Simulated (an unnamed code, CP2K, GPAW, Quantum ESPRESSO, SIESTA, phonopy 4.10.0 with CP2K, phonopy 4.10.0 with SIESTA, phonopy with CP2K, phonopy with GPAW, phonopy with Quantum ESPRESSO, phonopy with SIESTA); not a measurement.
# Zr (Zirconium): modes at Γ in several programs, part 3 of 3

Is this structure of Zr (Zirconium) stable at the zone centre, and do the programs agree?

unnamed code; DFT PBE, scalar-relativistic, plane waves, PAW (first level; the others are named where they enter).

So far, highest optical zone-centre mode (no LO-TO term) (cm⁻¹): step 5 (linear response in the unnamed code, PBE) 155; step 8 (from forces to phonons, Quantum ESPRESSO PBE (own cell)) 154; step 11 (force constants by phonopy, GPAW PBE) 154.

### Step 14. From forces to phonons, SIESTA PBE DZP

Level of this step: DFT PBE, numerical atomic orbitals (DZP), PseudoDojo norm-conserving pseudopotentials converted to PSML (phonopy 4.10.0 with SIESTA).

The input, phonons.py:

```python
import numpy as np
import phonopy

ph = phonopy.load('phonopy_disp.yaml', produce_fc=False, is_nac=False)
f = np.load('forces.npy')
ph.forces = f - f.mean(axis=1, keepdims=True)
ph.produce_force_constants()
ph.symmetrize_force_constants()
ph.run_qpoints([[0, 0, 0]])
print('THz', np.round(ph.qpoints.frequencies[0], 3))
ph.set_irreps([0, 0, 0], degeneracy_tolerance=0.05)
ph.show_irreps()
```

Started as:

```console
$ python phonons.py
```

The program printed:

```text
THz [-0.     0.     0.     2.208  2.208  5.018]

-------------------------------
  Irreducible representations
-------------------------------
q-point: [0. 0. 0.]
Point group: 6/mmm
Point group at q-point: 6/mmm

Original rotation matrices:

     1         2         3         4         5         6
 --------  --------  --------  --------  --------  --------
  1  0  0  -1  0  0   1 -1  0  -1  1  0   0 -1  0   0  1  0
  0  1  0   0 -1  0   1  0  0  -1  0  0   1 -1  0  -1  1  0
  0  0  1   0  0 -1   0  0  1   0  0 -1   0  0  1   0  0 -1

     7         8         9        10        11        12
 --------  --------  --------  --------  --------  --------
[...]
13        14        15        16        17        18
 --------  --------  --------  --------  --------  --------
[...]
19        20        21        22        23        24
[...]
Transformation matrix:

 1.000  0.000  0.000
 0.000  1.000  0.000
 0.000  0.000  1.000

Rotation matrices after transformation matrix:

     E         i        C6        S3        C3        S6
[...]
C2        sgh       C3        S6        C6        S3
[...]
C2''       sgv       C2'       sgd      C2''       sgv
 --------  --------  --------  --------  --------  --------
[...]
C2'       sgd      C2''       sgv       C2'       sgd
 --------  --------  --------  --------  --------  --------
[...]
1  0  0  -1  0  0   1 -1  0  -1  1  0   0 -1  0   0  1  0
  0  0 -1   0  0  1   0  0 -1   0  0  1   0  0 -1   0  0  1

Character table:

  1 (  -0.000): Not found. Try adjusting tolerance value in IRREPS.
    ( 3,   0.0) ( 3, 180.0) ( 2,   0.0) ( 2, 180.0) ( 0,   0.0) ( 0,   0.0)
    ( 1, 180.0) ( 1,   0.0) ( 0,   0.0) ( 0,   0.0) ( 2,   0.0) ( 2, 180.0)
    ( 1, 180.0) ( 1,   0.0) ( 1, 180.0) ( 1,   0.0) ( 1, 180.0) ( 1,   0.0)
[...]
4 (   2.208): E2g
[...]
6 (   5.018): B1g
[...]
( 1, 180.0) ( 1, 180.0) ( 1,   0.0) ( 1,   0.0) ( 1, 180.0) ( 1, 180.0)
    ( 1,   0.0) ( 1,   0.0) ( 1, 180.0) ( 1, 180.0) ( 1,   0.0) ( 1,   0.0)
```

Worked out from the results:

- highest optical zone-centre mode (no LO-TO term): 167.4 cm⁻¹
- lowest optical zone-centre mode: 73.65 cm⁻¹

No LO-TO term; unit eigenvectors of the mass-weighted matrix. Modes at Γ:

```
mode  frequency (cm⁻¹)
   1               0.0
   2               0.0
   3               0.0
   4              73.6
   5              73.6
   6             167.4
```

Displacements in mode 5 (73.6 cm⁻¹), the largest set to 1:
```
Zr1  0.00 -1.00  0.00
Zr2  0.00  1.00  0.00
```

Displacements in mode 6 (167.4 cm⁻¹), the largest set to 1:
```
Zr1  0.00  0.00  1.00
Zr2  0.00  0.00 -1.00
```

The highest optical mode goes from 155 cm⁻¹ in the first level to 167 cm⁻¹ in the same cell.

### Step 15. Side by side: unnamed-code PBE and SIESTA PBE DZP

Modes are paired by rank here, not by symmetry.

Numbers from this step:

```
root-mean-square difference : 7.72 cm⁻¹
largest difference          : 12.67 cm⁻¹
```

Mode numbers are those of the first run; the acoustic modes at Γ are left out. Frequencies side by side, by row:

| q (reciprocal lattice) | mode | unnamed-code PBE (cm⁻¹) | SIESTA PBE DZP (cm⁻¹) |
| --- | --- | --- | --- |
| 0 0 0 | 4 | 70.63 | 73.65 |
| 0 0 0 | 5 | 70.63 | 73.65 |
| 0 0 0 | 6 | 154.7 | 167.4 |

The largest difference on the solved modes is 12.7 cm⁻¹, 8.2 % of the first level's highest frequency, between 155 and 167 cm⁻¹ as paired by rank.

### Step 16. Displaced cells, CP2K GFN1-xTB

Extended tight binding keeps a minimal basis and fitted matrix elements, to save cost against DFT; its parameters were fitted to molecules.

This step: GFN1-xTB tight binding, periodic (CP2K 2026.2).

The input, forces.py:

```python
import os
import numpy as np
from ase.io import read, write
from ase.calculators.cp2k import CP2K
from glob import glob

INP = '''&FORCE_EVAL
 &DFT
  &QS
   METHOD xTB
   EPS_DEFAULT 1E-12
   &XTB
    GFN_TYPE 1
    DO_EWALD T
    CHECK_ATOMIC_CHARGES F
   &END
  &END
  &POISSON
   &EWALD
    EWALD_TYPE SPME
    ALPHA 1.0
    GMAX 75
   &END
  &END
  &KPOINTS
   SCHEME MONKHORST-PACK 15 15 8
   GAMMA_CENTERED T
  &END
  &SCF
   EPS_SCF 1E-6
   SCF_GUESS ATOMIC
   ADDED_MOS 8
   &DIAGONALIZATION
   &END
   &MIXING
    METHOD BROYDEN_MIXING
    ALPHA 0.2
    NBUFFER 10
   &END
   &SMEAR
    METHOD FERMI_DIRAC
    ELECTRONIC_TEMPERATURE 1160
   &END
  &END
 &END
&END'''

def calculator(label):
    return CP2K(command='mpirun -n 4 cp2k.psmp -s', label=label, xc=None, basis_set=None, basis_set_file=None, potential_file=None,
                pseudo_potential=None, cutoff=None, max_scf=200, poisson_solver=None, stress_tensor=False, print_level='MEDIUM', inp=INP)

forces = []
for name in sorted(glob('POSCAR-*')):
    atoms = read(name, format='vasp')
    atoms.calc = calculator(name.replace('POSCAR', 'disp'))
    forces.append(atoms.get_forces())
    print(name, 'energy', round(atoms.get_potential_energy(), 6), 'eV  largest force', round(float(abs(forces[-1]).max()), 5), 'eV/A', flush=True)
    atoms.calc.close()
np.save('forces.npy', np.array(forces))
```

The input, POSCAR:

```
Zr
 1.0000000000000000
     3.2317805790864385   -0.0000000000288585    0.0000000000000000
    -1.6158902895182270    2.7988040809604691    0.0000000000000000
     0.0000000000000000    0.0000000000000000    5.1701785467040864
 Zr 
   2
Direct
  0.3333333333333333  0.6666666666666666  0.2500000000000000
  0.6666666666666665  0.3333333333333333  0.7500000000000000
```

The input, displace.py:

```python
import phonopy
from phonopy.interface.calculator import read_crystal_structure, write_supercells_with_displacements

cell, info = read_crystal_structure('POSCAR', interface_mode='vasp')
ph = phonopy.Phonopy(cell, supercell_matrix=[1, 1, 1], primitive_matrix='P')
ph.generate_displacements(distance=0.03)
write_supercells_with_displacements('vasp', ph.supercell, ph.supercells_with_displacements)
ph.save('phonopy_disp.yaml')
print(len(ph.supercells_with_displacements), 'displaced supercells of', len(ph.supercell), 'atoms')
```

Started as:

```console
$ python displace.py
$ python forces.py
```

The program printed:

```text
POSCAR-001 energy -80.396273 eV  largest force 0.28942 eV/A
```

Worked out from the results:

```yaml
net_force_left_over_by_displaced_cell: 0 eV/Å
```

The largest force component is 0.29 eV/Å.

### Step 17. From forces to phonons, CP2K GFN1-xTB

phonons.py is that of step 14.

Started as:

```console
$ python phonons.py
```

The program printed:

```text
THz [0.    0.    0.    3.398 3.398 7.808]

-------------------------------
  Irreducible representations
-------------------------------
q-point: [0. 0. 0.]
Point group: 6/mmm
Point group at q-point: 6/mmm

Original rotation matrices:

     1         2         3         4         5         6
 --------  --------  --------  --------  --------  --------
  1  0  0  -1  0  0   1 -1  0  -1  1  0   0 -1  0   0  1  0
  0  1  0   0 -1  0   1  0  0  -1  0  0   1 -1  0  -1  1  0
  0  0  1   0  0 -1   0  0  1   0  0 -1   0  0  1   0  0 -1

     7         8         9        10        11        12
 --------  --------  --------  --------  --------  --------
[...]
13        14        15        16        17        18
 --------  --------  --------  --------  --------  --------
[...]
19        20        21        22        23        24
[...]
Transformation matrix:

 1.000  0.000  0.000
 0.000  1.000  0.000
 0.000  0.000  1.000

Rotation matrices after transformation matrix:

     E         i        C6        S3        C3        S6
[...]
C2        sgh       C3        S6        C6        S3
[...]
C2''       sgv       C2'       sgd      C2''       sgv
 --------  --------  --------  --------  --------  --------
[...]
C2'       sgd      C2''       sgv       C2'       sgd
 --------  --------  --------  --------  --------  --------
[...]
1  0  0  -1  0  0   1 -1  0  -1  1  0   0 -1  0   0  1  0
  0  0 -1   0  0  1   0  0 -1   0  0  1   0  0 -1   0  0  1

Character table:

  1 (  -0.000): Not found. Try adjusting tolerance value in IRREPS.
    ( 3,   0.0) ( 3, 180.0) ( 2,   0.0) ( 2, 180.0) ( 0,   0.0) ( 0,   0.0)
    ( 1, 180.0) ( 1,   0.0) ( 0,   0.0) ( 0,   0.0) ( 2,   0.0) ( 2, 180.0)
    ( 1, 180.0) ( 1,   0.0) ( 1, 180.0) ( 1,   0.0) ( 1, 180.0) ( 1,   0.0)
[...]
4 (   3.398): E2g
[...]
6 (   7.808): B1g
[...]
( 1, 180.0) ( 1, 180.0) ( 1,   0.0) ( 1,   0.0) ( 1, 180.0) ( 1, 180.0)
    ( 1,   0.0) ( 1,   0.0) ( 1, 180.0) ( 1, 180.0) ( 1,   0.0) ( 1,   0.0)
```

Numbers from this step:

- highest optical zone-centre mode (no LO-TO term): 260.4 cm⁻¹
- lowest optical zone-centre mode: 113.3 cm⁻¹

No LO-TO term; unit eigenvectors of the mass-weighted matrix. Modes at Γ:

```csv
mode,frequency (cm⁻¹)
1,0.0
2,0.0
3,0.0
4,113.3
5,113.3
6,260.4
```

The highest optical mode goes from 155 cm⁻¹ in the first level to 260 cm⁻¹ in the same cell, which was relaxed with PBE and not with GFN1-xTB.

### Step 18. The two compared: unnamed-code PBE and CP2K GFN1-xTB

Modes are paired by rank here, not by symmetry.

Worked out from the results:

```yaml
root_mean_square_difference: 70.29 cm⁻¹
largest_difference: 105.7 cm⁻¹
```

Mode numbers are those of the first run; the acoustic modes at Γ are left out. Frequencies side by side, by row:

```
q (reciprocal lattice)  mode  unnamed PBE (cm⁻¹)  CP2K GFN1-xTB (cm⁻¹)
                 0 0 0     4              70.63                 113.3
                 0 0 0     5              70.63                 113.3
                 0 0 0     6              154.7                 260.4
```

The largest difference on the solved modes is 105.7 cm⁻¹, 68 % of the first level's highest frequency, between 155 and 260 cm⁻¹ as paired by rank.

### Step 19. All levels side by side

Results are set side by side.

Optical modes at the zone centre, no LO-TO term. Levels:

| level | volume (Å³/atom) | highest (cm⁻¹) | median (cm⁻¹) | lowest optical (cm⁻¹) | imaginary modes | CPU time (s) |
| --- | --- | --- | --- | --- | --- | --- |
| unnamed-code PBE | 23.38 | 154.7 | 70.6 | 70.6 | 0 | 47.2 |
| Quantum ESPRESSO PBE GBRV ultrasoft 40 (own cell) | 23.39 | 154.3 | 70.5 | 70.5 | 0 | - |
| GPAW PBE 500 | 23.38 | 153.9 | 71.1 | 71.1 | 0 | - |
| SIESTA PBE DZP | 23.38 | 167.4 | 73.7 | 73.7 | 0 | - |
| CP2K GFN1-xTB | 23.38 | 260.4 | 113.3 | 113.3 | 0 | - |

The highest mode spans 153.9 to 260.4 cm⁻¹ over the rows.

### Step 20. Summary of results

```
space group after relaxation                                                       : P6_3/mmc
volume per atom                                                                    : 23.4 Å³
highest and lowest optical mode, unnamed-code PBE                                        : 155 and 71 cm⁻¹
highest and lowest optical mode, Quantum ESPRESSO PBE GBRV ultrasoft 40 (own cell) : 154 and 70 cm⁻¹
highest and lowest optical mode, GPAW PBE 500                                      : 154 and 71 cm⁻¹
highest and lowest optical mode, SIESTA PBE DZP                                    : 167 and 74 cm⁻¹
highest and lowest optical mode, CP2K GFN1-xTB                                     : 260 and 113 cm⁻¹
highest optical zone-centre mode (no LO-TO term) (first level)                     : 154.7 cm⁻¹
```

In words: With unnamed-code PBE the optical modes of Zr (Zirconium) at the zone centre run from 71 to 155 cm⁻¹, so it is stable at Γ. In the first level's cell, GPAW PBE 500 misses unnamed-code PBE by 0.39 %, and CP2K GFN1-xTB, the farthest, misses it by 45 % of its highest frequency (root mean square). Each in its own relaxed cell, Quantum ESPRESSO PBE GBRV ultrasoft 40 misses unnamed-code PBE by 0.18 % of its highest frequency (root mean square). Of the further levels Quantum ESPRESSO PBE GBRV ultrasoft 40 (own cell) and GPAW PBE 500 stand closest, 0.34 % apart by the same measure. Where modes are paired by rank, a crossing of modes can hide larger changes than these shares show. No row of the table has an imaginary mode at the zone centre; other wavevectors were not solved. Fitted and semiempirical models are trusted only near the systems that they were fitted to. These are harmonic frequencies at zero temperature: anharmonic shifts and linewidths and thermal expansion are left out. In a metal the frequencies hang on the k mesh and the smearing, most of all near Kohn anomalies. The electrons are smeared by 0.0999611 and 0.1 eV in the forces, which acts like an electron temperature; in a metal or semimetal, modes can move by several per cent with it and with the k mesh.

[Host names and launcher messages were left out of these logs when they were recorded.]

[Logs are printed without paths, hosts, clocks, repeated set-up lines and the standing remarks that a program may print on its own settings, such as how far it seeks lower states.]

[Hosts, paths, dates, database ids (printed as entryN), source tags and the programs' standing remarks are cut or masked in the printed files.]

[This study's Quantum ESPRESSO runs used version 7.5.]
